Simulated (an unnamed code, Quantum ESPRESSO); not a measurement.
# KMgF3 (Pm-3m): faulty phonon inputs

Wanted: the program's answer to mistakes in the inputs for KMgF3 (Pm-3m).

Program: Quantum ESPRESSO 7.5. Level of theory: DFT LDA, scalar-relativistic, plane waves, JTH PAW pseudopotentials. Results are calculated unless marked as measured.

This is a report of a sequence of runs, with most program output left out.

### Step 1. The structure

It takes space group Pm-3m (No. 221, cubic). Conventional cell: a = 3.906 Å, b = 3.906 Å, c = 3.906 Å, α = 90.00°, β = 90.00°, γ = 90.00°. Nearest to K lie 12 F at 2.76 Å. Nearest to Mg lie 6 F at 1.95 Å. F has 2 Mg at 1.95 Å and 4 K at 2.76 Å nearest. Farther neighbours and most contacts between anions are not listed.

### Step 2. Self-consistent run for the response

The response is built on this ground state, so it is converged far tighter than an energy would need. With a gap, occupations are fixed, which also allows the response to an electric field.

Input file scf.in:

```
 &control
    calculation='scf',
    prefix='x',
    outdir='./tmp',
    pseudo_dir='./pseudo',
    tprnfor=.true.,
    tstress=.true.,
 /
 &system
    ibrav=0,
    nat=5,
    ntyp=3,
    ecutwfc=50.0,
    ecutrho=250.0,
    occupations='fixed',
    nbnd=22,
 /
 &electrons
    conv_thr=1.0d-12,
    mixing_beta=0.7,
    electron_maxstep=100,
 /
ATOMIC_SPECIES
 K      39.0983  K.upf
 Mg     24.3050  Mg.upf
 F      18.9984  F.upf
CELL_PARAMETERS angstrom
     3.906440220    0.000000000    0.000000000
     0.000000000    3.906440220    0.000000000
     0.000000000    0.000000000    3.906440220
ATOMIC_POSITIONS crystal
 K      0.500000000   0.500000000   0.500000000
 Mg     0.000000000   0.000000000   0.000000000
 F      0.500000000   0.000000000   0.000000000
 F      0.000000000   0.500000000   0.000000000
 F      0.000000000   0.000000000   0.500000000
K_POINTS automatic
 6 6 6 0 0 0
```

The run is started by

```sh
$ OMP_NUM_THREADS=1 mpirun -n 4 pw.x -nk 4 -in scf.in > scf.out
```

Elapsed: 13 s, on 4 MPI ranks of Arm Neoverse N1, shared host; 53 s of CPU time.

Numbers from this step:

| Item | Value |
| --- | --- |
| volume per atom | 11.92 Å³ |
| pressure | 0.1630 GPa |
| gap on the k-mesh | 7.437 eV |

The cell stands at 0.16 GPa, close enough for phonons.

### Step 3. Zone-centre response

At q = 0 one unit cell holds all displacements; symmetry groups them into irreducible representations that are solved one by one. The response to a field gives ε∞ and the Born charges, which polar modes need.

Input file ph.in:

```
phonons
 &inputph
    prefix='x',
    outdir='./tmp',
    fildyn='g.dyn',
    tr2_ph=1.0d-18,
    epsil=.true.,
 /
0.000000000 0.000000000 0.000000000
```

The run is started by

```sh
$ OMP_NUM_THREADS=1 mpirun -n 4 ph.x -nk 4 -in ph.in > ph.out
```

Run time: 11 min. Hardware: 4 MPI ranks; 42 min of CPU time.

Read from the output:

| Item | Value |
| --- | --- |
| miss of the charge sum rule | 0.008280 e |
| largest acoustic frequency at the zone centre before the sum rule | -1.99 cm⁻¹ |
| highest optical zone-centre mode (no LO-TO term) | 528.2 cm⁻¹ |
| lowest optical zone-centre mode | 159.8 cm⁻¹ |
| mean high-frequency dielectric constant | 2.148 |
| largest Born charge in size (third of the trace) | 1.970 e |

Optical modes; normalised displacements of the dynamical-matrix file. Modes at Γ, with each element's share of the kinetic energy:

```csv
mode,frequency (cm⁻¹),symmetry,K %,Mg %,F %
1,159.9,T1u,67,6,27
2,159.9,T1u,67,6,27
3,159.9,T1u,67,6,27
4,186.3,T2u,0,0,100
5,186.3,T2u,0,0,100
6,186.3,T2u,0,0,100
7,284.8,T1u,1,40,59
8,284.8,T1u,1,40,59
9,284.8,T1u,1,40,59
10,528.2,T1u,0,34,66
11,528.2,T1u,0,34,66
12,528.2,T1u,0,34,66
```

Displacements in mode 1 (159.9 cm⁻¹), the largest set to 1:
```
K1   1.00 -0.32  0.00
Mg2 -0.37  0.12  0.00
F3  -0.45  0.18  0.00
F4  -0.57  0.14  0.00
F5  -0.57  0.18  0.00
```

Displacements in mode 12 (528.2 cm⁻¹), the largest set to 1:
```
K1   0.00  0.00  0.01
Mg2  0.00  0.00 -0.64
F3   0.00  0.00 -0.10
F4   0.00  0.00 -0.10
F5   0.00  0.00  1.00
```

Born charge (rows field, columns displacement), before the sum rule (e), principal values of the symmetric part by kind of site:

```csv
atom,atoms with these values,low,middle,high,mean
K1,1,1.19,1.19,1.19,1.19
Mg2,1,1.97,1.97,1.97,1.97
F3,3,-1.23,-0.97,-0.97,-1.06
```

In full for F3:

```
-1.23  0.00  0.00
 0.00 -0.97  0.00
 0.00  0.00 -0.97
```

High-frequency dielectric tensor:

```
2.15 0.00 0.00
0.00 2.15 0.00
0.00 0.00 2.15
```

The acoustic modes at Γ come out as far as 2.0 cm⁻¹ from zero, where they should vanish, a small numerical error; the Born charges miss their sum rule by 0.0083 e, which is good.

### Step 4. Zone-centre response: a prefix that no ground state has

A fault is put into the input on purpose.

It starts from a fresh copy of the ground state of step 2.

Input file ph.in:

```
phonons
 &inputph
    prefix='y',
    outdir='./tmp',
    fildyn='b.dyn',
    tr2_ph=1.0d-18,
    epsil=.true.,
 /
0.000000000 0.000000000 0.000000000
```

Elapsed: 0.52 s, on 4 MPI ranks.

The program refused the input: “Error in routine read_xml_file (1): fatal error reading xml file”.

The fault: a prefix that no ground state has.

prefix and outdir have to be those of the pw.x run.

### Step 5. Linear response at Γ: alpha_mix out of range

It starts from a fresh copy of the ground state of step 2.

Input file ph.in:

```
phonons
 &inputph
    prefix='x',
    outdir='./tmp',
    fildyn='b.dyn',
    tr2_ph=1.0d-18,
    epsil=.true.,
    alpha_mix(1)=1.5,
 /
0.000000000 0.000000000 0.000000000
```

Run time: 0.52 s. Hardware: 4 MPI ranks.

The program refused the input: “Error in routine phq_readin (1)”.

The fault: alpha_mix out of range.

The mixing factor has to lie between 0 and 1.

### Step 6. Summary of results

```
A prefix that no ground state has (ph.x) : refused: Error in routine read_xml_file (1): fatal error reading xml file
Alpha_mix out of range (ph.x)            : refused: Error in routine phq_readin (1)
```

An error message ends the chain for a prefix that no ground state has and alpha_mix out of range.

[Host names and launcher messages were left out of these logs when they were recorded.]

[Logs are printed without paths, hosts, clocks, repeated set-up lines and the standing remarks that a program may print on its own settings, such as how far it seeks lower states.]

[Hosts, paths, dates, database ids (printed as entryN), source tags and the programs' standing remarks are cut or masked in the printed files.]
